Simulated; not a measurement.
# SiC (F-43m): Mg_Si, q = −1

Wanted: the geometry of Mg_Si at charge −1 in SiC (F-43m), and the states that it brings. We take a cell of 54 host atoms with 1 Si taken out and 1 Mg put in.

Program: an electronic-structure code. Level of theory: plane-wave PAW DFT, r2SCAN; relaxation and single points of a defect supercell at fixed charge in a uniform background. Results are calculated unless marked as measured.

## 1. The starting structure

The cell holds 54 atoms: 26 Si, 27 C and 1 Mg. Its edges and angles: a = 9.242 Å, b = 9.242 Å, c = 9.242 Å, α = 60.0°, β = 60.0°, γ = 60.0°. It derives from SiC (space group F-43m). Nearest the centre at fractional (0.333, 0.667, 0.667): Mg35 at 0.00 Å, C30 at 1.89 Å, C34 at 1.89 Å, C36 at 1.89 Å, C18 at 1.89 Å, Si25 at 3.08 Å, Si23 at 3.08 Å, Si13 at 3.08 Å. The cell carries charge −1.

Structure file:

```xyz
54
Lattice="0.0000 6.5349 6.5349 6.5349 0.0000 6.5349 6.5349 6.5349 0.0000" Properties=species:S:1:pos:R:3 pbc="T T T"
Si    0.0000    0.0000    0.0000
C     1.0891    1.0891    1.0891
Si    2.1783    2.1783    0.0000
C     3.2674    3.2674    1.0891
Si    4.3566    4.3566    0.0000
C     5.4457    5.4457    1.0891
Si    2.1783    0.0000    2.1783
C     3.2674    1.0891    3.2674
Si    4.3566    2.1783    2.1783
C     5.4457    3.2674    3.2674
Si    6.5349    4.3566    2.1783
C     7.6240    5.4457    3.2674
Si    4.3566    0.0000    4.3566
C     5.4457    1.0891    5.4457
Si    6.5349    2.1783    4.3566
C     7.6240    3.2674    5.4457
Si    8.7132    4.3566    4.3566
C     9.8023    5.4457    5.4457
Si    0.0000    2.1783    2.1783
C     1.0891    3.2674    3.2674
Si    2.1783    4.3566    2.1783
C     3.2674    5.4457    3.2674
Si    4.3566    6.5349    2.1783
C     5.4457    7.6240    3.2674
Si    2.1783    2.1783    4.3566
C     3.2674    3.2674    5.4457
Si    4.3566    4.3566    4.3566
C     5.4457    5.4457    5.4457
Si    6.5349    6.5349    4.3566
C     7.6240    7.6240    5.4457
Si    4.3566    2.1783    6.5349
C     5.4457    3.2674    7.6240
Si    6.5349    4.3566    6.5349
C     7.6240    5.4457    7.6240
Mg    8.7132    6.5349    6.5349
C     9.8023    7.6240    7.6240
Si    0.0000    4.3566    4.3566
C     1.0891    5.4457    5.4457
Si    2.1783    6.5349    4.3566
C     3.2674    7.6240    5.4457
Si    4.3566    8.7132    4.3566
C     5.4457    9.8023    5.4457
Si    2.1783    4.3566    6.5349
C     3.2674    5.4457    7.6240
Si    4.3566    6.5349    6.5349
C     5.4457    7.6240    7.6240
Si    6.5349    8.7132    6.5349
C     7.6240    9.8023    7.6240
Si    4.3566    4.3566    8.7132
C     5.4457    5.4457    9.8023
Si    6.5349    6.5349    8.7132
C     7.6240    7.6240    9.8023
Si    8.7132    8.7132    8.7132
C     9.8023    9.8023    9.8023
```

Known beforehand: the electronic dielectric constant, 7.06, and the static one, 10.43, computed on the host (DFPT, PBEsol, on the r2SCAN cell), and a cell off the functional's own equilibrium shifts the ionic part.

The cell's shortest repeat is 9.2 Å.

The total moment is held at 1 μB.

## 2. Relaxing the atoms, r2SCAN

Each atom starts 0.05 Å or so off its site in a random direction: a symmetric start keeps its symmetry, and would miss off-centre moves and Jahn–Teller distortions. Forces are taken on a 2×2×2 shifted mesh. The cell holds 1 electron more than the neutral one, with a uniform background that keeps it neutral on the whole. The electron count is odd, so at least one spin is unpaired; this run locks the moment at 1 μB.

The input, qm1_M1.relax/input.yaml:

```yaml
crystal:
  lattice:
    - [0.0, 2.17829624, 2.17829624]
    - [2.17829624, 0.0, 2.17829624]
    - [2.17829624, 2.17829624, 0.0]
  atoms:
    - { symbol: Si, position: [0.0, 0.0, 0.0] }
    - { symbol: C, position: [0.25, 0.25, 0.25] }
  supercell: [3, 3, 3]
  defects: [{ substitution: { at: 34, symbol: Mg } }]
total_charge: -1
basis:
  ecutwfc: 500
  xc_grid: 2
hamiltonian:
  xc: r2scan
  pseudopotentials: { kind: paw, paw: { folder: soft_1 } }
kpoints:
  mp_grid: { grid: [2, 2, 2], shift: [0.5, 0.5, 0.5] }
magnetization:
  spin_polarized: true
  initial_magnetization: 1
  spin_locking: { lock_magnetization: hard }
scf:
  occupations: { method: fixed }
  max_iter: 80
output:
  forces: true
  charged_corrections: { epsilon: 7.06, static_epsilon: 10.43 }
relax:
  f_tol: 0.02
  max_steps: 80
  random_displacement: { amplitude: 0.05, seed: 661 }
checkpoint:
  write: "../qm1_M1.relax.run"
  compress: false
  write_wavefunctions: true
  write_every: 100000
```

On the command line:

```sh
dft run input.yaml --threads 4 --pin off --max-ram 7536MiB --backend cpu --events-out ev --progress --plain --runs-dir out
```

Numbers of over 12 decimals in the logs are rounded to 6 here.

The program printed:

```text
[... repeated set-up lines and file paths are left out, and long positions are rounded to six places ...]
Warning: This run holds its total moment fixed (magnetization.spin_locking.lock_magnetization: hard) and mixes its density by anderson or broyden (scf.mixing.algorithm, typed or taken by auto). [...]
Engine: dft, aarch64-unknown-linux-gnu
Pseudopotentials: kind: paw
Pseudopotential: Si, paw, valence charge 4, recommended cutoff 500 eV (meta_gga), soft_1/Si.paw
Pseudopotential: C, paw, valence charge 4, recommended cutoff 500 eV (meta_gga), soft_1/C.paw
Pseudopotential: Mg, paw, valence charge 10, recommended cutoff 500 eV (meta_gga), soft_1/Mg.paw
Functional definition: r2SCAN
  parameter k0 = 0.174
  parameter k1 = 0.065
  parameter a1 = 4.9479
  exchange = r2scan_x(k0 = k0, k1 = k1, a1 = a1)
  correlation = r2scan_c
Crystal: 54 atoms, lattice volume = 558.142 Å³
Basis set: ecut = 500 eV, 14163 PW (Γ), exchange–correlation on 144×144×144 points (8 copies of the dense FFT grid, shifted against one another)
Bands: 166, of which v1, the nominal top of the filled ones, is band 112 counted from 1 (111 counted from 0)
Symmetry: 1 space group operations
k-points: 4 of 8 (time reversal used)
Non-local potential: Si, projectors of the file, l = 0: 2, l = 1: 2, l = 2: 1
Non-local potential: C, projectors of the file, l = 0: 2, l = 1: 2, l = 2: 1
Non-local potential: Mg, projectors of the file, l = 0: 3, l = 1: 2, l = 2: 1
PAW form: soft (Blöchl's): semilocal exchange-correlation on the pseudo side does not see the compensation charge
PAW frozen core: Si, regenerated for the run's functional (the file was generated under x = pbe(κ = 0.804, μ = 0.219515), c = pbe(β = 0.066725))
PAW frozen core: C, regenerated for the run's functional (the file was generated under x = pbe(κ = 0.804, μ = 0.219515), c = pbe(β = 0.066725))
PAW frozen core: Mg, regenerated for the run's functional (the file was generated under x = pbe(κ = 0.804, μ = 0.219515), c = pbe(β = 0.066725))
PAW one-centre angular grid: Si, 302 points (default); XC on 160 Gauss nodes
PAW one-centre angular grid: C, 302 points (default); XC on 219 of its mesh's 2255 points in the sphere
PAW one-centre angular grid: Mg, 302 points (default); XC on 224 Gauss nodes
Initial density: superposition of atomic densities (chi_scale 0.1, normalization cell, long waves kept (reshape's long-wave potential 0.20 eV rms))
Starting moments: Σ|m| = 1 μB on 54 of 54 sites
Initial wavefunctions: pseudopotential atomic-orbital guess
Functional: x = r2scan, c = r2scan; τ floored in thin density (d = 2e-4 eV/Å³)
SCF iter   1: F=—  HF=-25374.027689 eV  |F-HF|=—  |Δ(HF+E_count)|=         —  Δρ=7.27e-2 (↑7.27e-2 ↓7.12e-2)  dr2=1.55e2  dr2_τ=3.80e0  dr2_m=1.05e-2  M=1.000 μB ∫|m|=1.001 μB  β_m=1.20  ethr=3.10e-3  ⟨swp⟩=5.0  Hψ=4579  notcnv=0  defer=408
preconditioner: auto → Resta (q_TF=auto, 2.341 Å⁻¹)  ε∞=3.8  [insulator: Δε(μ)=0.069 eV  Ē_g=13.665 eV  n_scr=112 (ndim 8)  ℏωp=23.0 eV  f_vac=0.000  ε∞_Penn≈3.8]
spin=Collinear: Resta preconditioning applied to the charge; magnetization (m = ρ↑ − ρ↓) channel mixes plain (no charge-response kernel on spin).
SCF iter   2: F=—  HF=-25344.272984 eV  |F-HF|=—  |Δ(HF+E_count)|=    2.98e1  Δρ=4.20e-2 (↑4.20e-2 ↓4.16e-2)  dr2=4.97e1  dr2_τ=2.07e-1  dr2_m=3.05e-2  M=1.000 μB ∫|m|=1.173 μB  β_m=1.20  ethr=3.10e-3  ⟨swp⟩=3.0  Hψ=2313  notcnv=0  defer=413  κ⁻¹=1.0e0(r=1)
SCF iter   3: F=—  HF=-25335.005536 eV  |F-HF|=—  |Δ(HF+E_count)|=    9.27e0  Δρ=1.64e-2 (↑1.63e-2 ↓1.64e-2)  dr2=4.33e0  dr2_τ=2.12e-2  dr2_m=1.03e-2  M=1.000 μB ∫|m|=1.240 μB  β_m=1.20  ethr=3.10e-3  ⟨swp⟩=3.4  Hψ=2336  notcnv=0  defer=408  κ⁻¹=6.1e-2(r=2)
SCF iter   4: F=—  HF=-25335.371702 eV  |F-HF|=—  |Δ(HF+E_count)|=   3.66e-1  Δρ=1.07e-2 (↑1.07e-2 ↓1.07e-2)  dr2=1.55e0  dr2_τ=8.30e-3  dr2_m=3.19e-3  M=1.000 μB ∫|m|=1.178 μB  β_m=1.20  ethr=1.94e-3  ⟨swp⟩=2.5  Hψ=1802  notcnv=0  defer=415  κ⁻¹=5.8e-3(r=3)
SCF iter   5: F=—  HF=-25335.600335 eV  |F-HF|=—  |Δ(HF+E_count)|=   2.29e-1  Δρ=3.90e-3 (↑3.35e-3 ↓3.90e-3)  dr2=2.42e-1  dr2_τ=1.58e-3  dr2_m=4.16e-3  M=1.000 μB ∫|m|=1.137 μB  β_m=1.20  ethr=6.96e-4  ⟨swp⟩=2.9  Hψ=1671  notcnv=0  defer=417  κ⁻¹=7.6e-4(r=4)
SCF iter   6: F=—  HF=-25335.630017 eV  |F-HF|=—  |Δ(HF+E_count)|=   2.97e-2  Δρ=3.93e-3 (↑1.71e-3 ↓3.93e-3)  dr2=2.17e-1  dr2_τ=1.92e-3  dr2_m=1.67e-2  M=1.000 μB ∫|m|=1.144 μB  β_m=1.20  ethr=1.09e-4  ⟨swp⟩=2.4  Hψ=1703  notcnv=0  defer=420  κ⁻¹=3.0e-4(r=5)
SCF iter   7: F=—  HF=-25335.635957 eV  |F-HF|=—  |Δ(HF+E_count)|=   5.94e-3  Δρ=3.42e-3 (↑1.52e-3 ↓3.42e-3)  dr2=1.86e-1  dr2_τ=1.18e-3  dr2_m=9.97e-3  M=1.000 μB ∫|m|=1.137 μB  β_m=1.20  ethr=9.71e-5  ⟨swp⟩=2.0  Hψ=1017  notcnv=0  defer=417  κ⁻¹=7.5e-5(r=6)
SCF iter   8: F=—  HF=-25335.627170 eV  |F-HF|=—  |Δ(HF+E_count)|=   8.79e-3  Δρ=1.72e-3 (↑1.12e-3 ↓1.72e-3)  dr2=4.98e-2  dr2_τ=3.71e-4  dr2_m=2.27e-3  M=1.000 μB ∫|m|=1.133 μB  β_m=1.20  ethr=8.33e-5  ⟨swp⟩=2.6  Hψ=1767  notcnv=0  defer=420  κ⁻¹=5.3e-5(r=7)
SCF iter   9: F=—  HF=-25335.628042 eV  |F-HF|=—  |Δ(HF+E_count)|=   8.72e-4  Δρ=3.07e-3 (↑7.19e-4 ↓3.07e-3)  dr2=1.06e-1  dr2_τ=1.56e-3  dr2_m=1.38e-2  M=1.000 μB ∫|m|=1.151 μB  β_m=1.20  ethr=2.23e-5  ⟨swp⟩=3.0  Hψ=2009  notcnv=0  defer=420  κ⁻¹=5.3e-5(r=8)
SCF iter  10: F=—  HF=-25335.636314 eV  |F-HF|=—  |Δ(HF+E_count)|=   8.27e-3  Δρ=3.65e-3 (↑4.60e-4 ↓3.65e-3)  dr2=1.59e-1  dr2_τ=1.75e-3  dr2_m=1.75e-2  M=1.000 μB ∫|m|=1.144 μB  β_m=1.20  ethr=2.23e-5  ⟨swp⟩=2.8  Hψ=1707  notcnv=0  defer=420  κ⁻¹=5.4e-5(r=8)
SCF iter  11: F=—  HF=-25335.636161 eV  |F-HF|=—  |Δ(HF+E_count)|=   1.53e-4  Δρ=3.68e-3 (↑4.61e-4 ↓3.68e-3)  dr2=1.60e-1  dr2_τ=1.77e-3  dr2_m=1.78e-2  M=1.000 μB ∫|m|=1.144 μB  β_m=1.20  ethr=2.23e-5  ⟨swp⟩=1.0  Hψ=1000  notcnv=0  defer=388  κ⁻¹=3.8e-6(r=8)
SCF iter  12: F=—  HF=-25335.636376 eV  |F-HF|=—  |Δ(HF+E_count)|=   2.15e-4  Δρ=3.81e-3 (↑4.60e-4 ↓3.81e-3)  dr2=1.71e-1  dr2_τ=1.89e-3  dr2_m=1.90e-2  M=1.000 μB ∫|m|=1.145 μB  β_m=1.20  ethr=2.23e-5  ⟨swp⟩=1.0  Hψ=944  notcnv=0  defer=384  κ⁻¹=4.6e-6(r=8)
SCF iter  13: F=—  HF=-25335.634997 eV  |F-HF|=—  |Δ(HF+E_count)|=   1.38e-3  Δρ=2.40e-3 (↑4.17e-4 ↓2.40e-3)  dr2=6.84e-2  dr2_τ=7.68e-4  dr2_m=7.48e-3  M=1.000 μB ∫|m|=1.136 μB  β_m=1.20  ethr=2.23e-5  ⟨swp⟩=3.0  Hψ=1677  notcnv=0  defer=420  κ⁻¹=5.2e-6(r=8)
SCF iter  14: F=—  HF=-25335.634575 eV  |F-HF|=—  |Δ(HF+E_count)|=   4.22e-4  Δρ=8.69e-4 (↑3.35e-4 ↓8.69e-4)  dr2=8.74e-3  dr2_τ=1.04e-4  dr2_m=9.15e-4  M=1.000 μB ∫|m|=1.135 μB  β_m=1.20  ethr=2.23e-5  ⟨swp⟩=2.9  Hψ=1769  notcnv=0  defer=420  κ⁻¹=7.9e-6(r=8)
[...]
SCF iter   3: F=—  HF=-25338.961678 eV  |F-HF|=—  |Δ(HF+E_count)|=   2.39e-6  Δρ=6.34e-5 (↑1.58e-5 ↓6.34e-5)  dr2=6.95e-5  dr2_τ=3.00e-7  dr2_m=3.14e-6  M=1.000 μB ∫|m|=1.149 μB  β_m=1.20  ethr=1.54e-8  ⟨swp⟩=1.5  Hψ=1081  notcnv=0  defer=384  κ⁻¹=6.9e-1(r=2)
SCF iter   4: F=—  HF=-25338.961672 eV  |F-HF|=—  |Δ(HF+E_count)|=   6.44e-6  Δρ=8.55e-6 (↑5.77e-6 ↓8.55e-6)  dr2=1.24e-6  dr2_τ=1.14e-8  dr2_m=8.87e-8  M=1.000 μB ∫|m|=1.149 μB  β_m=1.20  ethr=1.54e-8  ⟨swp⟩=2.2  Hψ=1613  notcnv=0  defer=384  κ⁻¹=4.2e-4(r=3)
SCF iter   5: F=—  HF=-25338.961672 eV  |F-HF|=—  |Δ(HF+E_count)|=   7.97e-9  Δρ=3.69e-6 (↑3.56e-6 ↓3.69e-6)  dr2=3.41e-7  dr2_τ=6.40e-10  dr2_m=6.14e-10  M=1.000 μB ∫|m|=1.149 μB  β_m=1.20  ethr=5.58e-10  ⟨swp⟩=2.2  Hψ=1682  notcnv=0  defer=384  κ⁻¹=3.3e-4(r=4)
SCF iter   6: F=—  HF=-25338.961672 eV  |F-HF|=—  |Δ(HF+E_count)|=   4.08e-8  Δρ=1.84e-6 (↑1.12e-6 ↓1.84e-6)  dr2=5.19e-8  dr2_τ=6.26e-10  dr2_m=3.37e-9  M=1.000 μB ∫|m|=1.149 μB  β_m=1.20  ethr=4.48e-11  ⟨swp⟩=2.9  Hψ=4094  notcnv=0  κ⁻¹=8.9e-5(r=5)
SCF iter   7: F=—  HF=-25338.961672 eV  |F-HF|=—  |Δ(HF+E_count)|=   1.93e-9  Δρ=1.06e-6 (↑7.89e-7 ↓1.06e-6)  dr2=1.77e-8  dr2_τ=1.41e-10  dr2_m=7.56e-10  M=1.000 μB ∫|m|=1.149 μB  β_m=1.20  ethr=2.33e-11  ⟨swp⟩=3.2  Hψ=2842  notcnv=0  κ⁻¹=2.8e-5(r=6)
SCF iter   8: F=-25338.961672 eV  HF=-25338.961672 eV  |F-HF|=1.49e-10  |Δ(HF+E_count)|=   2.44e-9  Δρ=4.45e-7 (↑3.18e-7 ↓4.45e-7)  dr2=2.54e-9  dr2_τ=3.82e-11  dr2_m=2.34e-10  M=1.000 μB ∫|m|=1.149 μB  ethr=7.93e-12  ⟨swp⟩=3.5  Hψ=3135  notcnv=0
SCF 9 converged in 8 iterations: F = -25338.961672 eV  dr2 = 2.54e-9
relax step   9: F+E_penalty+E_count = -25338.96167173 eV  Δ(F+E_penalty+E_count) = -3.079e-6 eV  max|allowed force component| = 2.371e-3 eV/Å  Δτ_max = 0.0004 Å  (8 SCF iters, accepted)
NSCF: frozen V_eff on 4 k-points
the band table was solved once a step of the walk had ended and its energy, with any forces and stress, was formed, with the checks that follow a solve (7631 applications of the Hamiltonian). They found nothing against the state; [...]
iter 1 solved again at ethr=1.14e-12 eV; its pass at ethr=3.10e-3 eV (dr2=2.55e-9 eV) is discarded
SCF iter   1: F=—  HF=-25338.961672 eV  |F-HF|=—  |Δ(HF+E_count)|=         —  Δρ=4.45e-7 (↑3.18e-7 ↓4.45e-7)  dr2=2.55e-9  dr2_τ=3.83e-11  dr2_m=2.34e-10  M=1.000 μB ∫|m|=1.149 μB  β_m=1.20  ethr=1.14e-12  ⟨swp⟩=2.0  Hψ=4436  notcnv=0
SCF iter   2: F=-25338.961672 eV  HF=-25338.961672 eV  |F-HF|=6.77e-10  |Δ(HF+E_count)|=  7.39e-10  Δρ=3.17e-7 (↑2.21e-7 ↓3.17e-7)  dr2=2.01e-9  dr2_τ=7.97e-12  dr2_m=4.37e-11  M=1.000 μB ∫|m|=1.149 μB  ethr=1.14e-12  ⟨swp⟩=2.9  Hψ=2301  notcnv=0
SCF 10 converged in 2 iterations: F = -25338.961672 eV  dr2 = 2.01e-9
NSCF: frozen V_eff on 4 k-points
the band table was solved once a step of the walk had ended and its energy, with any forces and stress, was formed, with the checks that follow a solve (4922 applications of the Hamiltonian). They found nothing against the state; [...]
SCF converged after 2 iterations
Stability not checked: this state was not tested for a lower state beside it, because the mixer in use, unlike msr1, does not test its closes by its own steps (another_mixer; see scf.mixing.algorithm and scf.lower_state_search)
Magnetization: 1.0000 μB (112.0000 up, 111.0000 down)
Absolute magnetization: 1.1503 μB (∫|ρ↑−ρ↓|, with the PAW one-centre terms)
Spin contamination: 0.0055 ħ² per cell (⟨S²⟩ above its minimum at these occupations)
Per-site moments (μB) at R_I (Å): [(-9.666994035946413e-5, 0.777377), (0.00278984, 0.779230), (-0.000152519, 0.777476), [... 51 left out ...]
Free energy (F): -25338.961672 eV
Harris-Foulkes:  -25338.961672 eV  (|F-HF|=6.77e-10)
Internal energy: -25338.961672 eV  (E = F + TS)
E sigma→0 (E₀):  -25338.961672 eV
Fermi energy:    10.030495 (↑ 9.632985, ↓ 10.030495) eV
--- Per-component energies (eV) ---
  E_band       = 367.084685
  E_kinetic    = 3665.650559
  E_local      = -4400.647367  (includes V_loc(G=0)·N_el)
  E_nonlocal   = 1368.225785
  E_hartree    = 1538.631690
  E_xc         = -2724.394726
  E_vxc        = -3184.436073  (∫ρ·V_xc dr)
  E_paw        = -16523.987158  (= ΣΔE_a)
  E_vpaw       = -308.040551  (= ΣTr[D̂ρ^β])
  E_aug_tail   = 0.000367  (compensation charges beyond the density's cutoff)
  E_vtau       = 149.068622  (kinetic-family band-sum trace: ∫τ·v_τ [+ j·A + Jᵃ·Aᵃ] dr)
  E_ewald      = -8259.758459
  E_core_change = -2.682364  (= ΣΔE_core)
  E_smearing   = -0.000000  (= −TS)
  E_closure    = 0.000000  (closes the sum)
  E_deformation_potential = -18.062910  (in the stress; not in F)
  Σ components = -25338.961672   (vs F -25338.961672, Δ=0.00e0)
--- Forces (eV/Å), atoms counted from 1 ---
  atom   1  Si    -0.00027288     0.00019308     0.00002749
  atom   2  C      0.00017796    -0.00015971     0.00006642
  [... 2 atoms left out ...]
  atom   5  Si    -0.00013476    -0.00012780    -0.00022033
  [... 7 atoms left out ...]
  atom  13  Si     0.00047191    -0.00168459    -0.00005294
  [... 4 atoms left out ...]
  atom  18  C     -0.00092912     0.00055639    -0.00048293
  [... 4 atoms left out ...]
  atom  23  Si    -0.00043793    -0.00073248    -0.00031885
  [... 6 atoms left out ...]
  atom  30  C     -0.00141520     0.00141256    -0.00154622
  atom  31  Si    -0.00017447    -0.00079676     0.00007992
  [... 2 atoms left out ...]
  atom  34  C     -0.00032887     0.00066614    -0.00065740
  atom  35  Mg     0.00050387    -0.00142699     0.00143269
  atom  36  C     -0.00047076     0.00122750     0.00000455
  [... 16 atoms left out ...]
  atom  53  Si     0.00043127    -0.00080414     0.00008815
  [... 1 atom left out ...]
  max |Σ_I F_I| component: 3.03e-3 eV/Å
--- Charged-cell corrections in eV (Makov–Payne, q = -1.000 e, ε = 10.430) ---
  F (periodic)     = -25338.961672  (uncorrected; the corrections below are reported, never added to it)
  E_corr1          = +0.242156  (monopole, q²α_M/2εL)
  F Makov-Payne    = -25338.719516  (F + E_corr1; no measured alignment; for a localised charge, not one spread in a band: unchecked)
  no potential alignment in this run, which stands beside a crystal: run the host's input off dft write-host-input, and read the two finished runs by dft place-levels (neither reads a slab, a wire or a sheet, whose cell leaves a vacuum)
--- Band table (eV; the first three rows and the last of 8) ---
  k-point 0 ↑: bands = ["-66.3121", "-31.4601", "-31.4387", "-31.4076", [... 158 left out ...] "18.1769", "18.2546", "18.3772", "18.5300"]
  k-point 1 ↑: bands = ["-66.3121", "-31.4601", "-31.4387", "-31.4076", [... 158 left out ...] "17.9931", "18.0616", "18.1951", "18.2680"]
  [... further k-points left out ...]
--- Relaxed structure (9 steps of the walk, 9 accepted, 0 SCFs on fresh bases) ---
  F+E_penalty+E_count = -25338.96167173 eV   max|allowed force component| = 2.371e-3 eV/Å
  atoms:
    - { symbol: Si, position: [0.000468, -0.000709, 0.000117] }
    - { symbol: C, position: [0.083593, 0.083000, 0.083840] }
    [... 2 atoms left out ...]
    - { symbol: Si, position: [-0.000373, 2.439533056896871e-5, 0.667457] }
    [... 7 atoms left out ...]
    - { symbol: Si, position: [-0.000307, 0.666588, 0.000842] }
    [... 4 atoms left out ...]
    - { symbol: C, position: [0.056562, 0.758424, 0.759223] }
    [... 4 atoms left out ...]
    - { symbol: Si, position: [0.335726, -0.003697, 0.669285] }
    [... 6 atoms left out ...]
    - { symbol: C, position: [0.424118, 0.392296, 0.758509] }
    - { symbol: Si, position: [0.335736, 0.668434, -0.002885] }
    [... 2 atoms left out ...]
    - { symbol: C, position: [0.424166, 0.757759, 0.392955] }
    - { symbol: Mg, position: [0.333951, 0.666318, 0.667203] }
    - { symbol: C, position: [0.423146, 0.756655, 0.757451] }
    [... 16 atoms left out ...]
    - { symbol: Si, position: [0.662965, 0.668516, 0.669377] }
    [... 1 atom left out ...]
```

Elapsed: 11 min, on 4 threads of Arm Neoverse V1, shared host; peak memory 3.3 GiB; 43 min of CPU time.

Step by step:

```tsv
step	energy less that of the first step (eV)	largest force component (eV/Å)
1	0.0000	3.3947
2	-2.5650	1.6030
3	-3.0738	2.1498
4	-3.3048	0.3356
5	-3.3258	0.0477
6	-3.3265	0.0109
7	-3.3266	0.0037
8	-3.3266	0.0026
9	-3.3266	0.0024
```

The atoms that moved most (Å, from the sites as typed, ahead of the random displacement, the mean shift of all atoms taken out):

```tsv
atom	dx	dy	dz	length
C18	0.114	-0.118	-0.118	0.202
C34	-0.106	-0.109	0.102	0.183
C30	-0.105	0.101	-0.108	0.182
C36	0.091	0.088	0.088	0.154
Si31	-0.009	-0.006	0.030	0.031
Si23	-0.009	0.030	-0.006	0.031
Si53	0.028	-0.010	-0.010	0.031
Si29	-0.004	0.018	-0.002	0.018
```

The largest force component ends at 0.0024 eV/Å, within the tolerance of 0.02 eV/Å. The energy fell by 3.33 eV, counted from the randomly displaced start.

Neighbours of Mg35 at the end:

```tsv
atom	distance (Å)
C36	2.036
C30	2.068
C34	2.069
C18	2.093
Si53	3.061
Si31	3.067
Si23	3.068
Si47	3.071
Si51	3.071
Si25	3.079
Si21	3.080
Si13	3.086
Si5	3.087
Si29	3.088
Si33	3.089
Si17	3.098
```

(Part 1 of 2 ends here.)

[Logs are printed without paths, hosts, clocks, repeated set-up lines and the standing remarks that a program may print on its own settings, such as how far it seeks lower states.]

[Hosts, paths, dates, database ids (printed as entryN), source tags and the programs' standing remarks are cut or masked in the printed files.]

[A defect's name tells the site on which it was built; relaxed atoms can leave that site.]

[For some hosts the program warned that the k-mesh of the response run may be too coarse for force constants and the static dielectric constant; such warnings are not shown here.]
